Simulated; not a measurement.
# O_Cl (−1) in a 64-atom cell of KCl (Fm-3m), part 2 of 2

Aim: the structure, spin and electronic states of O_Cl in KCl (Fm-3m) with charge −1. The model is a cell of 64 host atoms with 1 Cl taken out and 1 O put in.

Plane-wave PAW DFT, PBE; relaxation and single points of a defect supercell at fixed charge in a uniform background.

So far: The structure; Relaxation, PBE.

## 3. Levels and charges at this geometry

Level of this step: plane-wave PAW DFT, PBE; single point of a charged defect supercell on the structure relaxed with PBE; PAW set soft_1.

This run also reports how far each state near the gap is spread.

The input, qm1.point/input.yaml:

```yaml
crystal:
  checkpoint: "../qm1.relax_smeared.run"
  host: checkpoint
total_charge: -1
basis:
  ecutwfc: 420
  xc_grid: 2
hamiltonian:
  xc: pbe
  pseudopotentials: { kind: paw, paw: { folder: soft_1 } }
kpoints:
  mp_grid: { grid: [1, 1, 1] }
scf:
  occupations: { method: fermi_dirac, width: 0.01 }
  max_iter: 80
output:
  forces: true
  eigenvalues: true
  charged_corrections:
    epsilon: 2.28
    static_epsilon: 5.57
    defect_position: [0.25, 0.5, 0.5]
  eigenstates: { localisation: true }
  populations: true
  band_densities: [{ bands: [v1, v1] }, { bands: [c1, c1] }]
  write_density: true
  write_potential: true
  volumetric_format: npy
checkpoint:
  read: "../qm1.relax_smeared.run"
  write: "../qm1.point.run"
  compress: false
  write_wavefunctions: false
  write_every: 100000
```

Launch:

```
> dft run input.yaml --threads 4 --pin off --max-ram 7536MiB --backend cpu --events-out ev --progress --plain --runs-dir out
```

Numbers of over 12 decimals in the logs are rounded to 6 here.

The program printed:

```text
[...]
crystal.checkpoint: the structure is that of <dir>, a `relax` run, at its step 6: its result, under pbe at a charge of -1 e; 64 atoms read, 0 with a starting moment; crystal.structure_sha256 for this input is
[...]
Crystal: 64 atoms, lattice volume = 2076.157 Å³
Basis set: ecut = 420 eV, 40651 PW (Γ), exchange–correlation on 180×180×180 points (8 copies of the dense FFT grid, shifted against one another)
Bands: 320, of which v1, the nominal top of the filled ones, is band 256 counted from 1 (255 counted from 0)
Symmetry: 1 space group operations
[...]
k-points: 1
[...]
Stability of the state it starts from, as read at its close in the unpolarized treatment: not read negative (Ritz values of 1 − χ₀K, real part plus size of imaginary part, from 1.0 to 1.8, by its mixing steps under no symmetry)
[...]
SCF iter   1: F=—  HF=-83358.606162 eV  |F-HF|=—  |Δ(HF+E_count)|=         —  Δρ=8.54e-7  dr2=2.79e-8  ethr=1.72e-11  ⟨swp⟩=5.0  Hψ=788  notcnv=0
[...]
SCF iter   2: F=-83358.606162 eV  HF=-83358.606162 eV  |F-HF|=4.07e-10  |Δ(HF+E_count)|=   5.41e-9  Δρ=3.05e-7  dr2=4.13e-9  ethr=5.45e-12  ⟨swp⟩=8.0  Hψ=1664  notcnv=0
SCF 1 converged in 2 iterations: F = -83358.606162 eV  dr2 = 4.13e-9
[...]
SCF converged after 2 iterations
Free energy (F): -83358.606162 eV
[...]
Internal energy: -83358.606162 eV  (E = F + TS)
E sigma→0 (E₀):  -83358.606162 eV
Fermi energy:    4.544189 eV
[...]
--- Forces (eV/Å), atoms counted from 1 ---
  atom   1  K      0.00041326    -0.00008956     0.00013600
  atom   2  K      0.00027868     0.00037865    -0.00010771
  [... 9 atoms left out ...]
  atom  12  K      0.00030298    -0.00099032     0.00003489
  [... 3 atoms left out ...]
  atom  16  Cl     0.00007912    -0.00072312     0.00035789
  [... 2 atoms left out ...]
  atom  19  K      0.00004826    -0.00017146    -0.00045996
  [... 5 atoms left out ...]
  atom  25  K     -0.00024746     0.00010965     0.00020290
  [... 1 atom left out ...]
  atom  27  K      0.00029538    -0.00013213     0.00045467
  atom  28  K      0.00015318     0.00046810    -0.00001283
  atom  29  Cl    -0.00005218     0.00006349    -0.00027240
  [... 1 atom left out ...]
  atom  31  O      0.00089145    -0.00019499     0.00064885
  atom  32  Cl     0.00003786     0.00032467     0.00007000
  [... 24 atoms left out ...]
  atom  57  K      0.00027622    -0.00006252     0.00034068
  [... 7 atoms left out ...]
  max |Σ_I F_I| component: 1.42e-5 eV/Å
--- Charged-cell corrections in eV (Makov–Payne, q = -1.000 e, ε = 2.280 of the electrons, 5.570 with the ions) ---
[...]
E_corr1          = +0.702325  (monopole, q²α_M/2εL)
  F Makov-Payne    = n/a  (the rows are of the electrons' constant alone; dft place-levels tells what screens the charge)
[...]
--- Band table (eV) ---
[...]
--- Löwdin populations: 64 sites ---
  site symbol       q [e]
     0      K      8.2282
     1      K      8.2260
  [... 9 atoms left out ...]
    11      K      8.2278
  [... 3 atoms left out ...]
    15     Cl      7.7219
  [... 2 atoms left out ...]
    18      K      8.2277
  [... 5 atoms left out ...]
    24      K      8.2278
  [... 1 atom left out ...]
    26      K      8.2279
    27      K      8.2278
    28     Cl      7.7219
  [... 1 atom left out ...]
    30      O      7.3242
    31     Cl      7.7219
  [... 24 atoms left out ...]
    56      K      8.2278
  [... 7 atoms left out ...]
  spilling = 0.003879 (of n_electrons = 512.000000)
--- Band densities, each state counted as filled ---
  window                                       electrons  max residual (eV)  cut levels
  bands: [v1, v1]                               2.000000             1.1e-9           1
  bands: [c1, c1]                               2.000000             1.8e-5           0
```

Run time: 12 s. Hardware: 4 threads of Arm Neoverse V2, shared host; peak memory 2.1 GiB; 45 s of CPU time.

From eigenstates.tsv, first k-point; energies on the run's zero. The participation number counts the atoms that a state is spread over, of 64; bands count from 0.

```tsv
spin	band	energy (eV)	occupation	participation	largest share on	share
both	250	0.618	2.00	2.8	Cl63	0.59
both	251	0.618	2.00	2.8	Cl23	0.59
both	252	0.618	2.00	2.8	Cl15	0.59
both	253	3.546	2.00	1.3	O31	0.87
both	254	3.546	2.00	1.3	O31	0.87
both	255	3.546	2.00	1.3	O31	0.87
both	256	5.531	0.00	63.1	K33	0.02
both	257	6.937	0.00	38.4	K18	0.06
both	258	6.937	0.00	41.5	K26	0.05
both	259	6.937	0.00	38.1	K10	0.06
both	260	6.974	0.00	37.5	Cl39	0.07
```

Under PBE at the zone centre alone, the highest filled state is spread over 1 of 64 atoms, and the lowest empty one, 1.98 eV above it, is spread over 63 of 64 atoms.

Löwdin populations of the atoms near the centre, and their excess over far atoms of the same element, which can also hold differences between inequivalent host sites (the log counts sites from 0):

```tsv
atom	distance from the centre (Å)	electrons	excess
O31	0.00	7.324	-
K27	2.71	8.228	0.000
K12	2.71	8.228	0.000
K25	2.71	8.228	0.000
K28	2.71	8.228	0.000
K57	2.71	8.228	0.000
K19	2.71	8.228	0.000
Cl16	4.52	7.722	-0.001
```

Smooth density of the highest filled band in the ac plane at fractional y = 0.500, through the centre, with atoms of K and Cl and O within 0.45 Å of it.

Ten steps, logarithmic in the rise over the least value, from '0' (0.0 Å⁻³) to '9' (1.5 Å⁻³), each cell a mean:
```
000000000000000000000000000000000000
000000000000000000000000000000000000
000000000000000000000000000000000000
000000000000000000000000000000000000
000000000000000000000000000000000000
000000000000000000000000000000000000
000000000000000000000000000000000000
000000000000000000000000000000000000
000000000000000000000000000000000000
000000122221100000000000000000000000
000001346653210000000000000000000000
000002469985310000000000000000000000
000002368975310000000000000000000000
000001234543100000000000000000000000
000000111111000000000000000000000000
000000000000000000000000000000000000
000000000000000000000000000000000000
000000000000000000000000000000000000
000000000000000000000000000000000000
000000000000000000000000000000000000
000000000000000000000000000000000000
000000000000000000000000000000000000
000000000000000000000000000000000000
000000000000000000000000000000000000
```
Columns run along a (12.8 Å), rows up along c (12.8 Å). Atoms in or near the plane, at fractional coordinates: K at (0.00, 0.00), K at (0.25, 0.29), Cl at (0.00, 0.25), Cl at (0.25, 0.00), K at (0.04, 0.50), K at (0.25, 0.71), Cl at (0.00, 0.75), O at (0.25, 0.50), K at (0.50, 0.00), K at (0.75, 0.25), Cl at (0.50, 0.25), Cl at (0.75, 0.00), K at (0.46, 0.50), K at (0.75, 0.75) and more.

Smooth density of the lowest empty band in the ac plane at fractional y = 0.500, through the centre, with atoms of K and Cl and O within 0.45 Å of it.

Values in units of 1e-3 Å⁻³, 13 rows by 16 columns, each cell a mean:
```
1.1 0.5 0.4 1.1 1.4 0.3 0.7 0.8 1.0 0.8 0.5 1.3 1.8 0.4 0.9 0.8
0.5 0.9 1.0 0.7 0.6 0.9 1.0 0.6 0.5 1.1 1.2 0.7 0.6 1.1 1.2 0.7
1.5 0.3 0.9 0.6 0.6 0.9 0.5 1.1 1.6 0.4 0.9 0.7 1.0 0.8 0.5 1.2
2.1 0.3 0.6 1.2 2.0 0.4 0.4 1.6 2.3 0.3 0.6 1.1 1.7 0.4 0.3 1.8
0.4 0.9 1.0 0.4 0.4 0.8 1.0 0.5 0.4 0.8 1.0 0.5 0.4 0.9 0.9 0.5
0.6 0.5 0.6 0.3 0.3 0.5 0.6 0.6 0.6 1.1 0.6 0.5 0.7 0.5 1.0 0.7
2.4 0.8 0.2 1.4 2.5 0.1 0.4 2.4 0.7 0.9 0.3 1.9 2.4 0.3 0.9 0.4
0.5 0.7 0.8 0.3 0.2 0.7 0.8 0.5 0.7 1.1 0.8 0.4 0.4 0.6 1.1 0.8
0.4 0.7 0.9 0.5 0.7 0.7 0.9 0.4 0.4 0.6 1.0 0.5 0.4 0.9 0.8 0.4
2.6 0.3 0.6 1.1 1.7 0.5 0.3 2.0 2.7 0.3 0.5 1.4 2.1 0.4 0.3 2.2
1.0 0.4 1.0 0.8 0.7 1.0 0.6 0.7 1.0 0.5 1.0 0.6 0.7 0.9 0.7 0.7
0.5 1.0 0.9 0.5 0.4 0.8 1.0 0.6 0.6 1.2 1.1 0.6 0.5 1.0 1.2 0.7
1.6 0.4 0.3 1.5 1.9 0.3 0.5 1.0 1.5 0.6 0.4 1.8 2.4 0.3 0.8 1.0
```
Columns run along a (12.8 Å), rows up along c (12.8 Å). Atoms in or near the plane, at fractional coordinates: K at (0.00, 0.00), K at (0.25, 0.29), Cl at (0.00, 0.25), Cl at (0.25, 0.00), K at (0.04, 0.50), K at (0.25, 0.71), Cl at (0.00, 0.75), O at (0.25, 0.50), K at (0.50, 0.00), K at (0.75, 0.25), Cl at (0.50, 0.25), Cl at (0.75, 0.00), K at (0.46, 0.50), K at (0.75, 0.75) and more.

Electrostatic potential energy in the ac plane at fractional y = 0.500, through the centre, with atoms of K and Cl and O within 0.45 Å of it. With pseudopotentials it is smooth inside the atoms' cores, unlike the true potential.

Values in eV, 13 rows by 16 columns, each cell a mean:
```
-24   0   6 -14 -20   4   3 -19 -21   2   6 -14 -20   4   4 -15
  5   6   7   7   7   7   7   5   5   6   6   5   5   6   6   5
-18   5   6   0  -2   5   6 -12 -19   4   4 -13 -18   2   6 -13
-29   2   3 -29 -36  -2   5 -22 -29   2   3 -27 -33  -2   5 -22
  4   6   5  -7 -11   3   6   5   5   7   6   2   1   5   7   5
-12  -4   6   4   2   7   0 -13  -1   6   7  -4  -8   6   7   2
-39 -23   6 -14 -25   7 -13 -40 -16   5   6 -27 -34   2   6  -6
 -5   0   6   6   5   7   2  -5   2   6   7   1  -1   7   7   4
  1   6   4 -14 -20   2   6   3   1   7   5  -2  -4   4   7   3
-33   1   3 -25 -32  -1   5 -26 -34   1   2 -30 -37  -2   5 -27
-10   6   6   3   2   6   7  -6 -11   5   5  -7 -11   3   6  -6
  3   6   7   6   6   7   6   3   3   6   7   5   5   6   6   4
-31  -2   5 -20 -27   3   2 -26 -29   1   5 -21 -28   2   4 -21
```
Columns run along a (12.8 Å; values clipped at the 3rd and 97th percentile), rows up along c (12.8 Å). Atoms in or near the plane, at fractional coordinates: K at (0.00, 0.00), K at (0.25, 0.29), Cl at (0.00, 0.25), Cl at (0.25, 0.00), K at (0.04, 0.50), K at (0.25, 0.71), Cl at (0.00, 0.75), O at (0.25, 0.50), K at (0.50, 0.00), K at (0.75, 0.25), Cl at (0.50, 0.25), Cl at (0.75, 0.00), K at (0.46, 0.50), K at (0.75, 0.75) and more.

From the caveats of place-levels on the PBE run of this state at the zone centre alone, each cut to its opening words:

- charge −1: its only k-point is the zone centre, where a defect's energies can be off by tenths of an eV or more

## 4. Results

| Property | Result |
| --- | --- |
| charge | −1 |
| total moment | none, the run has no spin polarisation |
| energy gained in the first finished relaxation of this state as set up | 1.50 eV, from the randomly displaced start |
| largest displacement from the ideal sites | 0.48 Å |
| neighbours of O31 | K 2.71, K 2.71, K 2.71, K 2.71, K 2.71, K 2.71 Å |
| move of O31 off its site | 0.00 Å |
| highest filled state at the first k-point | spread over 1 of 64 atoms |
| lowest empty state at the first k-point | 1.98 eV above it, spread over 63 of 64 atoms |

**Reading.** At charge −1 the cell relaxes by 1.50 eV from its start (a figure that depends in part on that start) in its first finished relaxation; after the last one (PBE) atoms stand up to 0.48 Å from the ideal sites; at the first k-point the highest filled state is spread over 1 of 64 atoms and the lowest empty one lies 1.98 eV above it. place-levels (PBE) holds charge −1 at 0 μB. The energy fell by 1.499 eV from the randomly displaced start; against the sites as typed, K12 ends farthest off, by 0.48 Å, once the mean shift is taken out. Against a neutral run at the same places, place-levels reads the difference in charge as narrow (0.72 Å where it is widest against the cell, wide from 2.21 Å); the carrier so read can be that of either run. What this leaves open: sampling at the zone centre alone can move energies of charged and open-shell states by tenths of an eV or more in cells of this size; PBE makes the gap too small and tends to spread out bound carriers.

[Logs are printed without paths, hosts, clocks, repeated set-up lines and the standing remarks that a program may print on its own settings, such as how far it seeks lower states.]

[Hosts, paths, dates, database ids (printed as entryN), source tags and the programs' standing remarks are cut or masked in the printed files.]

[A defect's name tells the site on which it was built; relaxed atoms can leave that site.]

[For some hosts the program warned that the k-mesh of the response run may be too coarse for force constants and the static dielectric constant; such warnings are not shown here.]
